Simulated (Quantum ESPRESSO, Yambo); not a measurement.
# Quasiparticle gap of CsI (Pm-3m) in Yambo, part 3 of 3

Wanted: ground state, empty states, screening and self-energy for CsI (Pm-3m).

Quantum ESPRESSO 7.5 and Yambo 5.3.0; PBE and many-body steps on it, plane waves. Known limits of the many-body steps: not at the basis limit.

So far. Step 3 (Bands along the symmetry lines): The gap is 3.639 eV, as in the run before at this level. Step 4 (Empty states on the mesh, 4×4×4 mesh, 114 bands): On this mesh the gap is 3.640 eV.

**6. Screening and self-energy, 4×4×4 mesh, 114 bands, screening to 68 eV**

Now the one-shot GW correction: screening in the RPA, then the self-energy of the levels asked for.

This step: G0W0 on PBE with spin-orbit coupling, plane waves, norm-conserving pseudopotentials.

File gw1.in:

```
HF_and_locXC
gw0
dyson
ppa
em1d
rim_cut
RandQpts= 1000000
RandGvec= 1 RL
EXXRLvcs= 76 Ry
VXCRLvcs= 304 Ry
Chimod= "HARTREE"
% BndsRnXp
 1 | 114 |
%
NGsBlkXp= 5 Ry
% LongDrXp
 1 | 1 | 1 |
%
% GbndRnge
 1 | 114 |
%
DysSolver= "n"
ExtendOut
PPAPntXp= 27.21138 eV
% QPkrange
 1 | 10 | 21 | 32 |
%
```

Launch:

```bash
$ OMP_NUM_THREADS=1 mpirun -n 8 yambo -F gw1.in -J gw1 -C gw1 > gw1.log
```

Output:

```text
 Yambo, version 5.3.0

 [02] CORE Variables Setup
 =========================

  [... cell, symmetries and grids as in the set-up ...]

  [02.05] Energies & Occupations
  ==============================

  [X] === General ===
  [X] Electronic Temperature                        :  0.000000  0.000000 [eV K]
  [X] Bosonic    Temperature                        :  0.000000  0.000000 [eV K]
  [X] Finite Temperature mode                       : no
  [X] El. density                                   :  0.27300E+24 [cm-3]
  [X] Fermi Level                                   :  4.390599 [eV]

  [X] === Gaps and Widths ===
  [X] Conduction Band Min                           :  3.639511 [eV]
  [X] Valence Band Max                              :  0.000000 [eV]
  [X] Filled Bands                                  :  26
  [X] Empty Bands                                   :   27  114
  [X] Direct Gap                                    :  3.639511 [eV]
  [X] Direct Gap localized at k                     :  1
  [X] Indirect Gap                                  :  3.639511 [eV]
  [X] Indirect Gap between kpts                     :  1  1
  [X] Last valence band width                       :  1.314723 [eV]
  [X] 1st conduction band width                     :  2.991021 [eV]

 [03] Transferred momenta grid and indexing
 ==========================================

 IBZ Q-points                                      :  10
 BZ  Q-points                                      :   64

 K/Q-points units:
 rlu = crystal or reduced units; cc = cartesian coordinates; iku = interal k-units

 Q [ 1]         [rlu]:  0.000000  0.000000  0.000000
 Q [ 2]         [rlu]:  0.000000  0.000000  0.250000
 Q [ 3]         [rlu]:  0.000000  0.000000 -0.500000
 Q [ 4]         [rlu]:  0.000000  0.250000  0.250000
 Q [ 5]         [rlu]:  0.000000  0.250000 -0.500000
 Q [ 6]         [rlu]:  0.000000 -0.500000 -0.500000
 Q [ 7]         [rlu]:  0.250000  0.250000  0.250000
 Q [ 8]         [rlu]:  0.250000  0.250000 -0.500000
 Q [ 9]         [rlu]:  0.250000 -0.500000 -0.500000
 Q [10]         [rlu]: -0.500000 -0.500000 -0.500000

 [04] Coloumb potential Random Integration (RIM)
 ===============================================

  [04.01] RIM initialization
  ==========================

  * Diagonal components only detected *

  8 x (sBL volume)        :  0.048244 [a.u.]
  sBZ random points       :  1000000
  Points outside the sBZ  :   7992674
  RL volume               :  0.385954 [a.u.]
  Integrated volume       :  0.386308 [a.u.]

  [04.02] RIM integrals
  =====================

  Gamma point sphere radius             :  0.066034 [a.u.]
  Points outside the sphere             :   799758
  [Int_sBZ(q=0) 1/q^2]*(Vol_sBZ)^(-1/3) =:  7.677921
                                 should be <:  7.795600

  Summary of Coulomb integrals for non-metallic bands |Q|[au] RIM/Bare

  Q [1] 0.100000E-4 0.984904 * Q [2] 0.182020 1.050352
  Q [4] 0.257415 1.048056 * Q [7] 0.315267 1.034451
  Q [3] 0.364040 1.019613 * Q [5] 0.407009 1.017752
  Q [8] 0.445856 1.015471 * Q [6] 0.514830 1.012155
  Q [9] 0.546059 1.010963 * Q [10] 0.630535 1.008585

 [05] Dipoles
 ============

  [05.01] Setup: observables and procedures
  =========================================

  [WARNING] [x,Vnl] slows the Dipoles computation. To neglect it rename the ns.kb_pp file

 [06] Dynamic Dielectric Matrix (PPA)
 ====================================

 [SLK-Inversion]  Pools        :  2
 [SLK-Inversion]  BLACS grid   :  2  2

 [WR./gw1//ndb.pp]---------------------------------------------------------------
  Brillouin Zone Q/K grids (IBZ/BZ)                :   10   64   10   64
  RL vectors                                       :   8829 [WF]
  Coulomb cutoff potential                         : none
  Electronic Temperature                           :  0.000000 [K]
  Bosonic    Temperature                           :  0.000000 [K]
  PPA    diel. fun.  energies                      : Perdew, Burke & Ernzerhof(X)+Perdew, Burke & Ernzerhof(C)
  wavefunctions                                    : Perdew, Burke & Ernzerhof(X)+Perdew, Burke & Ernzerhof(C)
  Global Gauge                                     : length
  X matrix size                                    :  147
  X band range                                     :    1  114
  X e/h energy range                               : -1.000000 -1.000000 [eV]
  X Time ordering                                  : R
  X Hxc Kernel                                     : HARTREE
  X Drude frequency                                :  0.000000  0.000000
  X poles                                          :  100.0000 [o/o]
  RL vectors in the sum                            :   8829
  [r,Vnl] included                                 : yes
  Field direction                                  :  0.577350E-5  0.577350E-5  0.577350E-5
  BZ energy Double Grid                            : no
  BZ energy DbGd points                            : 0
  BZ Q point size factor                           : -1.000000
  X Optical Averaged directions                    : none

 [07] Local Exchange-Correlation + Non-Local Fock
 ================================================

 [VXC] Plane waves :   57555
 [EXS] Plane waves :   7153

 QP @ state[ 1 ] K range:   1  10
 QP @ state[ 1 ] b range:   21   32

 [xc] Functional : Perdew, Burke & Ernzerhof(X)+Perdew, Burke & Ernzerhof(C)
 [xc] LIBXC used to calculate xc functional
  PP Number of Atomic Species                      :  2
  NLCC RL compoments                               :   57555
  PP Number of Atomic Species                      :  2
  NLCC RL compoments                               :   57555

 [xc] E_xc :  -13.92967 [Ha]
      E_xc :  -27.85934 [Ry]

  Local XC kind (lXC) : Perdew, Burke & Ernzerhof(X)+Perdew, Burke & Ernzerhof(C)
  Non-Local XC kind (nlXC) : Hartree-Fock

  Corrections @ K [1] :  [eV]
 <21|nlXC|21> = -16.87672 -0.93988E-19 <21|lXC|21> = -12.60817 -0.78345E-10
 <22|nlXC|22> = -16.87672 -0.71317E-19 <22|lXC|22> = -12.60817  0.18075E-09
 <23|nlXC|23> = -15.94610  0.27529E-17 <23|lXC|23> = -12.16548  0.12436E-11
 <24|nlXC|24> = -15.94612  0.33794E-17 <24|lXC|24> = -12.16548  0.33140E-09
 <25|nlXC|25> = -15.94608 -0.76308E-18 <25|lXC|25> = -12.16548 -0.26587E-10
 <26|nlXC|26> = -15.94608  0.21432E-18 <26|lXC|26> = -12.16548 -0.10144E-09
 <27|nlXC|27> = -3.904450  0.20090E-17 <27|lXC|27> = -7.449225  0.20537E-09
 <28|nlXC|28> = -3.904457  0.11247E-17 <28|lXC|28> = -7.449234  0.15076E-09
 <29|nlXC|29> = -3.277838 -0.31044E-18 <29|lXC|29> = -7.008341  0.16533E-09
 <30|nlXC|30> = -3.277837  0.59884E-21 <30|lXC|30> = -7.008340  0.23493E-09
[...]
Corrections @ K [2] :  [eV]
[...]
Corrections @ K [3] :  [eV]
[...]
Corrections @ K [4] :  [eV]
[...]
Corrections @ K [5] :  [eV]
[...]
[... 4 further k-points ...]
  Corrections @ K [10] :  [eV]
[...]
<28|nlXC|28> = -3.416342  0.10056E-17 <28|lXC|28> = -7.538107  0.63232E-09
 <29|nlXC|29> = -3.603788 -0.54078E-18 <29|lXC|29> = -7.832582  0.20524E-09
 <30|nlXC|30> = -3.603718 -0.71426E-18 <30|lXC|30> = -7.832582  0.51681E-09
 <31|nlXC|31> = -3.603741  0.10841E-17 <31|lXC|31> = -7.832582  0.25912E-09
 <32|nlXC|32> = -3.603796 -0.41479E-18 <32|lXC|32> = -7.832582 -0.31583E-09

  [07.01] Hartree-Fock occupations report
  =======================================

  [Hartree-Fock] === General ===
  [Hartree-Fock] Electronic Temperature             :  0.000000  0.000000 [eV K]
  [Hartree-Fock] Bosonic    Temperature             :  0.000000  0.000000 [eV K]
  [Hartree-Fock] Finite Temperature mode            : no
  [Hartree-Fock] El. density                        :  0.27300E+24 [cm-3]
  [Hartree-Fock] Fermi Level                        :  4.390599 [eV]

  [Hartree-Fock] === Gaps and Widths ===
  [Hartree-Fock] Conduction Band Min                :  7.184287 [eV]
  [Hartree-Fock] Valence Band Max                   : -3.780600 [eV]
  [Hartree-Fock] Filled Bands                       :  26
  [Hartree-Fock] Empty Bands                        :   27  114
  [Hartree-Fock] Direct Gap                         :  10.96489 [eV]
  [Hartree-Fock] Direct Gap localized at k          :  1
  [Hartree-Fock] Indirect Gap                       :  10.96489 [eV]
  [Hartree-Fock] Indirect Gap between kpts          :  1  1
  [Hartree-Fock] Last valence band width            :  1.583405 [eV]
  [Hartree-Fock] 1st conduction band width          :  3.568010 [eV]

 [08] Dyson equation: Newton solver
 ==================================

  [08.01] G0W0 (W PPA)
  ====================

  [  GW  ] Bands range     :    1  114
  [GW/PPA] G damping       :  0.100000 [eV]

  QP @ state[ 1 ] K range:   1  10
  QP @ state[ 1 ] b range:   21   32

   Sc/G bands                                       :    1  114
   Sc/G damping                                     :  0.100000 ev
   Sc bands terminator                              : no
   Sx RL components                                 :   7153

   QP @ state[ 1 ] K range                          :   1  10
   QP @ state[ 1 ] b range                          :   21   32
   GF energies kind                                 : Perdew, Burke & Ernzerhof(X)+Perdew, Burke & Ernzerhof(C)
   GF WF`s kind                                     : Perdew, Burke & Ernzerhof(X)+Perdew, Burke & Ernzerhof(C)
   Xs energies kind                                 : Perdew, Burke & Ernzerhof(X)+Perdew, Burke & Ernzerhof(C)
   Xs WF`s kind                                     : Perdew, Burke & Ernzerhof(X)+Perdew, Burke & Ernzerhof(C)

 [11] Game Over & Game summary
```

This step gave:

```
G0W0 gap on the mesh                         : 5.751 eV
starting gap on the mesh                     : 3.640 eV
k of the valence top                         : 0, 0, 0
k of the conduction bottom                   : 0, 0, 0
least direct G0W0 gap on the computed points : 5.751 eV
Z at the valence top                         : 0.8217
Z at the conduction bottom                   : 0.8578
```

The gap on the mesh goes from 3.64 eV to 5.75 eV, a correction of +2.11 eV.

Limits: finite bands, cutoff and mesh. v1 is the top filled band, c1 the lowest empty one. Levels before and after the correction, in eV, zero at the valence-band top of each column:

```csv
,conduction bottom,valence top
Kohn-Sham,3.64,0.00
G0W0,5.75,0.00
```

```csv
,level,energy (eV)
Kohn-Sham,Γ v6-v5,-1.059
Kohn-Sham,Γ v4-v1,0.000
Kohn-Sham,Γ c1-c2,3.640
Kohn-Sham,Γ c3-c6,3.946
G0W0,Γ v6-v5,-1.139
G0W0,Γ v4-v1,0.000
G0W0,Γ c1-c2,5.751
G0W0,Γ c3-c6,6.236
```

**7. Where the time went**

Times are wall times on the hardware named with each run, good to a factor of about two.

```csv
step,time,memory (GiB)
ground state,23 s,1.2
bands along the symmetry lines,25 s,1
empty states on the mesh,35 s,1.0
```

**8. What came out**

| Item | Value |
| --- | --- |
| PBE gap | 3.64 eV, direct |
| G0W0 gap on the mesh | 5.75 eV |
| GW settings | 4×4×4 mesh, 114 bands, screening to 68 eV, Godby-Needs plasmon pole |
| known limits | not at the basis limit |

**Reading.** G0W0 moves the gap on the mesh from 3.64 eV to 5.75 eV (+2.11 eV), with Z of 0.82 and 0.86 at the edges. The dearest step here is «screening and self-energy». Bands and cutoff are finite, so the gap is not at the basis limit. The miss can reach some tenths of an eV and take either sign; the mesh is an error of its own.

[Paths, hosts, dates, memory and timing lines, banners, echoed tables and standing remarks are left out of the program output.]

[Logs are printed without paths, hosts, clocks, repeated set-up lines and the standing remarks that a program may print on its own settings, such as how far it seeks lower states.]

[Runs of the session that timed out or met a known fault of the program may be left out.]

[Hosts, paths, dates, database ids (printed as entryN), source tags and the programs' standing remarks are cut or masked in the printed files.]
